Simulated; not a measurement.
# V_O in Li2O (Fm-3m), charge −1, part 2 of 2

Wanted: the geometry of V_O at charge −1 in Li2O (Fm-3m), and the states that it brings. We take a cell of 81 host atoms with 1 O taken out.

Plane-wave PAW DFT, PBEsol and r2SCAN; relaxation and single points of a defect supercell at fixed charge in a uniform background.

So far: Starting point; Relaxation, PBEsol.

### Step 3. Single point on the relaxed structure

Level of this step: plane-wave PAW DFT, PBEsol; single point of a charged defect supercell on the structure relaxed with PBEsol; PAW set soft_1.

Defect states can disperse in a cell of this size, so the energy is taken again at a 2×2×2 shifted mesh, on the relaxed structure. This run also reports how far each state near the gap is spread, and the spin density at the nuclei.

The sampling is now a 2×2×2 shifted mesh.

qm1_M1.point/input.yaml reads:

```yaml
crystal:
  checkpoint: "../qm1_M1.relax.run"
  host: checkpoint
total_charge: -1
basis:
  ecutwfc: 420
  xc_grid: 2
hamiltonian:
  xc: pbesol
  pseudopotentials: { kind: paw, paw: { folder: soft_1 }, xc_functional: pbe }
kpoints:
  mp_grid: { grid: [2, 2, 2], shift: [0.5, 0.5, 0.5] }
magnetization:
  spin_polarized: true
  initial_magnetization: 1
  spin_locking: { lock_magnetization: hard }
scf:
  occupations: { method: fermi_dirac, width: 0.01 }
  max_iter: 100
output:
  forces: true
  eigenvalues: true
  charged_corrections:
    epsilon: 2.94
    static_epsilon: 7.44
    defect_position: [0.666667, 0.333333, 0.666667]
  eigenstates: { localisation: true }
  populations: true
  efg: {}
checkpoint:
  read: "../qm1_M1.relax.run"
  write: "../qm1_M1.point.run"
  compress: false
  write_wavefunctions: false
  write_every: 100000
```

Started as:

```
dft run input.yaml --threads 4 --pin off --max-ram 7536MiB --backend cpu --events-out ev --progress --plain --runs-dir out
```

Numbers of over 12 decimals in the logs are rounded to 6 here.

The log of the run:

```text
[...]
crystal.checkpoint: the structure is that of <dir>, a `relax` run, at its step 6: its result, under pbesol at a charge of -1 e; 80 atoms read, 0 with a starting moment; crystal.structure_sha256 for this input is
[...]
Crystal: 80 atoms, lattice volume = 647.690 Å³
Basis set: ecut = 420 eV, 12627 PW (Γ), exchange–correlation on 144×144×144 points (8 copies of the dense FFT grid, shifted against one another)
Bands: 240, of which v1, the nominal top of the filled ones, is band 160 counted from 1 (159 counted from 0)
Symmetry: 1 space group operations
[...]
k-points: 4 of 8 (time reversal used)
[...]
Stability of the state it starts from, as read at its close in the collinear treatment: not read negative (Ritz values of 1 − χ₀K, real part plus size of imaginary part, from 1.1 to 1.2, by its mixing steps under no symmetry); [...]
Starting moments: Σ|m| = 1 μB on 80 of 80 sites; this step starts from the density that it was given
[...]
iter 1 solved again at ethr=1.47e-5 eV; its pass at ethr=3.10e-3 eV (dr2=4.67e-2 eV) is discarded
[...]
SCF iter  10: F=-25613.891907 eV  HF=-25613.891907 eV  |F-HF|=1.09e-11  |Δ(HF+E_count)|=   1.68e-9  Δρ=4.98e-8 (↑4.98e-8 ↓4.90e-8)  dr2=5.04e-11  dr2_m=4.68e-12  M=1.000 μB ∫|m|=1.146 μB  ethr=1.00e-12  ⟨swp⟩=2.0  Hψ=3224  notcnv=0
SCF 1 converged in 10 iterations: F = -25613.891907 eV  dr2 = 5.04e-11
[...]
SCF converged after 10 iterations
[...]
Magnetization: 1.0000 μB (160.0000 up, 159.0000 down)
Absolute magnetization: 1.1486 μB (∫|ρ↑−ρ↓|, with the PAW one-centre terms)
[...]
Per-site moments (μB) at R_I (Å): [(0.00290947, 0.809630), (0.00299659, 0.811067), (-0.00316059, 0.810973), [... 77 left out ...]
Free energy (F): -25613.891907 eV
[...]
Internal energy: -25613.891904 eV  (E = F + TS)
E sigma→0 (E₀):  -25613.891906 eV
Entropy (-TS):   -0.000003 eV (-0.000 meV/atom)
Fermi energy:    7.998339 (↑ 8.093447, ↓ 6.777495) eV
[...]
--- Forces (eV/Å), atoms counted from 1 ---
  atom   1  Li    -0.00716216     0.04377129    -0.00543705
  atom   2  Li    -0.01106951    -0.05013769    -0.01052162
  [... 12 atoms left out ...]
  atom  15  O      0.04051236    -0.00408700    -0.04153716
  [... 15 atoms left out ...]
  atom  31  Li     0.04471402     0.04448044     0.04606431
  [... 2 atoms left out ...]
  atom  34  Li     0.06302185     0.06516924    -0.00760737
  [... 5 atoms left out ...]
  atom  40  Li     0.05957982    -0.00685517     0.05977771
  [... 3 atoms left out ...]
  atom  44  Li     0.00789227    -0.06570897    -0.06218901
  [... 13 atoms left out ...]
  atom  58  Li    -0.00689239     0.06249977     0.06243696
  [... 3 atoms left out ...]
  atom  62  Li    -0.06213846     0.00804175    -0.06337811
  [... 5 atoms left out ...]
  atom  68  Li    -0.06204032    -0.06469274     0.00817071
  [... 2 atoms left out ...]
  atom  71  Li    -0.04334336    -0.04338699    -0.04279502
  [... 5 atoms left out ...]
  atom  77  O     -0.00329047     0.04234560    -0.03975914
  [... 3 atoms left out ...]
  max |Σ_I F_I| component: 5.41e-7 eV/Å
--- PAW observables at the nuclei: V_zz in 10²¹ V/m², potentials from the cell's mean, atoms counted from 1 ---
  [... 28 lines on atoms farther from the defect left out ...]
  atom  15  O  V_zz =    -0.209702   η = 0.6293   by run symmetry: allowed
            electrostatic potential = -618.842610 V   contact ρ = 2145.343519 e/Å³   contact ρ_s (e/Å³): all electrons +0.124927, valence +0.116444
  [... 30 lines on atoms farther from the defect left out ...]
  atom  31  Li V_zz =    +0.083714   η = 0.0083   by run symmetry: allowed
[...]
atom  34  Li V_zz =    +0.053425   η = 0.3752   by run symmetry: allowed
[...]
atom  40  Li V_zz =    +0.054884   η = 0.3842   by run symmetry: allowed
[...]
atom  44  Li V_zz =    +0.052637   η = 0.3825   by run symmetry: allowed
[...]
atom  58  Li V_zz =    +0.054116   η = 0.3797   by run symmetry: allowed
[...]
atom  62  Li V_zz =    +0.053401   η = 0.3814   by run symmetry: allowed
[...]
atom  68  Li V_zz =    +0.052357   η = 0.3878   by run symmetry: allowed
[...]
atom  71  Li V_zz =    +0.082596   η = 0.0026   by run symmetry: allowed
[...]
atom  77  O  V_zz =    -0.210818   η = 0.6246   by run symmetry: allowed
[...]
--- Charged-cell corrections in eV (Makov–Payne, q = -1.000 e, ε = 2.940 of the electrons, 7.440 with the ions) ---
[...]
E_corr1          = +0.817507  (monopole, q²α_M/2εL)
  F Makov-Payne    = n/a  (the rows are of the electrons' constant alone; dft place-levels tells what screens the charge)
[...]
--- Band table (eV; the first three rows and the last of 8) ---
[...]
[... further k-points left out ...]
--- Löwdin populations: 80 sites ---
  site symbol       q [e]    m [muB]
     0     Li      2.2861     0.0037
     1     Li      2.2869     0.0042
  [... 12 atoms left out ...]
    14      O      7.2848    -0.0028
  [... 15 atoms left out ...]
    30     Li      2.4030     0.0308
  [... 2 atoms left out ...]
    33     Li      2.4096     0.0158
  [... 5 atoms left out ...]
    39     Li      2.4091     0.0160
  [... 3 atoms left out ...]
    43     Li      2.4101     0.0158
  [... 13 atoms left out ...]
    57     Li      2.4093     0.0158
  [... 3 atoms left out ...]
    61     Li      2.4100     0.0160
  [... 5 atoms left out ...]
    67     Li      2.4102     0.0158
  [... 2 atoms left out ...]
    70     Li      2.4036     0.0308
  [... 5 atoms left out ...]
    76      O      7.2847    -0.0028
  [... 3 atoms left out ...]
  spilling = 0.016437 (of n_electrons = 319.000000)
```

Run time: 2.4 min. Hardware: 4 threads of Arm Neoverse V1, shared host; peak memory 3.4 GiB; 9.3 min of CPU time.

Under PBEsol at a 2×2×2 shifted mesh the largest force component on this structure is 0.15 eV/Å, so it isn't at rest in these settings.

From eigenstates.tsv, first k-point; energies on the run's zero. The participation number counts the atoms that a state is spread over, of 80; bands count from 0.

```tsv
spin	band	energy (eV)	occupation	participation	largest share on	share
down	153	2.503	1.00	31.2	O21	0.06
down	154	2.503	1.00	31.3	O33	0.06
down	155	2.505	1.00	29.3	O33	0.06
down	156	2.698	1.00	30.4	O60	0.05
down	157	2.698	1.00	30.3	O42	0.04
down	158	5.471	1.00	11.9	Li68	0.11
down	159	8.201	0.00	54.3	Li31	0.05
down	160	8.396	0.00	73.8	Li31	0.02
down	161	8.425	0.00	73.5	Li34	0.02
down	162	8.426	0.00	73.6	Li62	0.02
down	163	8.690	0.00	45.3	Li40	0.05
up	154	2.502	1.00	31.3	O21	0.06
up	155	2.502	1.00	31.3	O33	0.06
up	156	2.699	1.00	30.3	O60	0.05
up	157	2.699	1.00	30.3	O42	0.05
up	158	5.351	1.00	12.3	Li44	0.10
up	159	7.996	1.00	48.2	Li31	0.06
up	160	8.275	0.00	73.4	Li70	0.02
up	161	8.276	0.00	71.2	Li68	0.02
up	162	8.277	0.00	71.4	Li62	0.03
up	163	8.508	0.00	44.4	Li44	0.06
up	164	8.508	0.00	44.4	Li40	0.06
```

Under PBEsol at the first k-point of a 2×2×2 shifted mesh, the highest filled state is spin up, spread over 48 of 80 atoms, and the lowest empty one, 0.21 eV above it, is spin down, spread over 54 of 80 atoms.

Löwdin populations of the atoms near the centre, and their excess over far atoms of the same element, which can also hold differences between inequivalent host sites (the log counts sites from 0):

```tsv
atom	distance from the centre (Å)	electrons	excess
Li68	2.03	2.410	0.123
Li58	2.03	2.409	0.122
Li62	2.03	2.410	0.123
Li40	2.03	2.409	0.122
Li44	2.03	2.410	0.123
Li34	2.03	2.410	0.122
Li71	2.12	2.404	0.116
Li31	2.12	2.403	0.116
```

The atoms' spheres hold 0.13 of the 1 μB, none over 0.01 μB.

Contact couplings A = (2/3) μ0 ge μB gN μN ρs / (2S h), for each element's most abundant magnetic isotope:

```tsv
atom	isotope	distance from the centre (Å)	contact spin density (e/Å³)	A (MHz)
O21	17O	5.60	0.237	-21.3
O33	17O	5.60	0.237	-21.3
O63	17O	3.29	0.230	-20.6
O80	17O	3.29	0.229	-20.6
O66	17O	3.29	0.228	-20.5
O45	17O	3.29	0.228	-20.5
O69	17O	3.29	0.228	-20.5
O18	17O	3.28	0.228	-20.5
Li71	7Li	2.12	0.0548	14.1
Li31	7Li	2.12	0.0547	14.1
```

### Step 4. Single point, r2SCAN

r2SCAN on the same structure is run to see how far the result rests on the functional, though not on the errors that semilocal functionals share; the sampling changes too, to one point at (¼, ¼, ¼), so differences hold both changes. This run also reports how far each state near the gap is spread, and the spin density at the nuclei.

The sampling is now one point at (¼, ¼, ¼).

qm1_M1.r2scan/input.yaml reads:

```yaml
crystal:
  checkpoint: "../qm1_M1.relax.run"
  host: checkpoint
total_charge: -1
basis:
  ecutwfc: 500
  xc_grid: 2
hamiltonian:
  xc: r2scan
  pseudopotentials: { kind: paw, paw: { folder: soft_1 } }
kpoints:
  mp_grid: { grid: [1, 1, 1], shift: [0.25, 0.25, 0.25] }
magnetization:
  spin_polarized: true
  initial_magnetization: 1
  spin_locking: { lock_magnetization: hard }
scf:
  occupations: { method: fermi_dirac, width: 0.01 }
  max_iter: 100
output:
  forces: true
  eigenvalues: true
  charged_corrections:
    epsilon: 2.94
    static_epsilon: 7.44
    defect_position: [0.666667, 0.333333, 0.666667]
  eigenstates: { localisation: true }
  populations: true
  efg: {}
checkpoint:
  write: "../qm1_M1.r2scan.run"
  compress: false
  write_wavefunctions: false
  write_every: 100000
```

The log of the run:

```text
[...]
Warning: This run holds its total moment fixed (magnetization.spin_locking.lock_magnetization: hard) and mixes its density by anderson or broyden (scf.mixing.algorithm, typed or taken by auto). [...]
[...]
Crystal: 80 atoms, lattice volume = 647.690 Å³
Basis set: ecut = 500 eV, 16457 PW (Γ), exchange–correlation on 144×144×144 points (8 copies of the dense FFT grid, shifted against one another)
Bands: 240, of which v1, the nominal top of the filled ones, is band 160 counted from 1 (159 counted from 0)
Symmetry: 1 space group operations
[...]
k-points: 1
[...]
Starting moments: Σ|m| = 1 μB on 80 of 80 sites
[...]
E_corr1          = +0.817507  (monopole, q²α_M/2εL)
[...]
--- Band table (eV) ---
[...]
--- Löwdin populations: 80 sites ---
  site symbol       q [e]    m [muB]
     0     Li      2.2686     0.0017
     1     Li      2.2713     0.0042
[...]
14      O      7.3300    -0.0033
[...]
30     Li      2.4727     0.1341
[...]
33     Li      2.4059     0.0180
[...]
39     Li      2.4080     0.0208
[...]
43     Li      2.4064     0.0179
[...]
57     Li      2.4056     0.0179
[...]
61     Li      2.4088     0.0209
  [... 5 atoms left out ...]
    67     Li      2.4066     0.0178
  [... 2 atoms left out ...]
    70     Li      2.4734     0.1341
  [... 5 atoms left out ...]
    76      O      7.3302    -0.0032
  [... 3 atoms left out ...]
  spilling = 0.014435 (of n_electrons = 319.000000)
[key lines of the parts left out:]
SCF converged after 18 iterations
Magnetization: 1.0000 μB (160.0000 up, 159.0000 down)
Free energy (F): -25937.425490 eV
Fermi energy:    8.602815 (↑ 8.606289, ↓ 7.350990) eV
```

Wall time 95 s (4 threads); peak memory 2.5 GiB.

Under r2SCAN at one point at (¼, ¼, ¼) the largest force component on this structure is 0.13 eV/Å, so it isn't at rest in these settings.

Under r2SCAN at one point at (¼, ¼, ¼), the highest filled state is spin up, spread over 35 of 80 atoms, and the lowest empty one, 0.43 eV above it, is spin down, spread over 71 of 80 atoms.

The atoms' spheres hold 0.22 of the 1 μB, none over 0.02 μB.

Contact couplings A = (2/3) μ0 ge μB gN μN ρs / (2S h), for each element's most abundant magnetic isotope:

```tsv
atom	isotope	distance from the centre (Å)	contact spin density (e/Å³)	A (MHz)
Li71	7Li	2.12	0.258	66.5
Li31	7Li	2.12	0.258	66.4
O63	17O	3.29	0.483	-43.4
O80	17O	3.29	0.480	-43.1
O66	17O	3.29	0.460	-41.3
```

From the caveats of place-levels on the PBEsol run of this state at a 2×2×2 shifted mesh, each cut to its opening words:

- charge −1 (1 μB): it parts from the run at its places by a charge that spreads by about 2.6 Å along one vector (1.4 Å or more is wide), by its potential at epsilon 2.94, taken [...]
- charge −1 (1 μB): a band-filling correction moves a carrier to the host's band edge, which changes its energy by -0.378 eV
- charge −1 (1 μB): its alignment with the host at atomic sites is doubtful: the mean over the far sites moves by +0.0810 eV from their farther parts to their nearer, more than [...]
- charge −1 (1 μB): the host's ions (past the first shell or, of a walk that freed a part, those that it held) aren't shown at rest: they stand up to 0.050 Å off their sites, 1.00 [...]
- charge −1 (1 μB): its displacements don't fall off away from the defect: farther atoms stand 0.015 Å off the host's places

### Step 5. Results

```
charge                                                                     : −1
total moment                                                               : 1.00 μB, locked in the input
energy gained in the first finished relaxation of this state as set up     : 0.85 eV, from the randomly displaced start
largest displacement from the ideal sites (PBEsol)                         : 0.14 Å
atoms nearest to the centre (PBEsol)                                       : Li 2.03, Li 2.03, Li 2.03, Li 2.03, Li 2.03, Li 2.03 Å
highest filled state at the first k-point (PBEsol, 2×2×2 shifted mesh)     : spin up, spread over 48 of 80 atoms
lowest empty state at the first k-point (PBEsol, 2×2×2 shifted mesh)       : 0.21 eV above it, spin down, spread over 54 of 80 atoms
highest filled state at the first k-point (r2SCAN, one point at (¼, ¼, ¼)) : spin up, spread over 35 of 80 atoms
lowest empty state at the first k-point (r2SCAN, one point at (¼, ¼, ¼))   : 0.43 eV above it, spin down, spread over 71 of 80 atoms
```

**Reading.** At charge −1 the cell relaxes by 0.85 eV from its start (a figure that depends in part on that start) in its first finished relaxation; after the last one (PBEsol) atoms stand up to 0.14 Å from the ideal sites; at the first k-point (PBEsol, 2×2×2 shifted mesh) the highest filled state is spread over 48 of 80 atoms and the lowest empty one lies 0.21 eV above it. place-levels (PBEsol) holds charge −1 at 1 μB, and puts (0/−1) at 5.02 eV (with band filling) above the valence top, with a gap of 4.88 eV. The energy fell by 0.849 eV from the randomly displaced start; against the sites as typed, Li31 ends farthest off, by 0.14 Å, once the mean shift is taken out. Under PBEsol at a 2×2×2 shifted mesh the largest force component on this structure is 0.15 eV/Å, so it isn't at rest in these settings. Against a neutral run at the same places, place-levels reads the difference in charge as wide (2.61 Å where it is widest against the cell, wide from 1.37 Å); the carrier so read can be that of either run. Under PBEsol at a 2×2×2 shifted mesh, the place-levels run that reads this state adds a band-filling term of -0.38 eV, which it does where it finds carriers beyond a band edge of the host. Under PBEsol the spin or a carrier reads as spread out; as far as it is, those hyperfine couplings shrink as the cell grows and aren't those of a centre alone. Under r2SCAN at one point at (¼, ¼, ¼), the place-levels run that reads this state adds a band-filling term of -0.36 eV, which it does where it finds carriers beyond a band edge of the host. Under r2SCAN the spin or a carrier reads as spread out; as far as it is, those hyperfine couplings shrink as the cell grows and aren't those of a centre alone. Limits (PBEsol results): PBEsol makes the gap too small and tends to spread out bound carriers; force components of up to 0.15 eV/Å remain in a run at the final settings.

[Logs are printed without paths, hosts, clocks, repeated set-up lines and the standing remarks that a program may print on its own settings, such as how far it seeks lower states.]

[Hosts, paths, dates, database ids (printed as entryN), source tags and the programs' standing remarks are cut or masked in the printed files.]

[A defect's name tells the site on which it was built; relaxed atoms can leave that site.]

[For some hosts the program warned that the k-mesh of the response run may be too coarse for force constants and the static dielectric constant; such warnings are not shown here.]
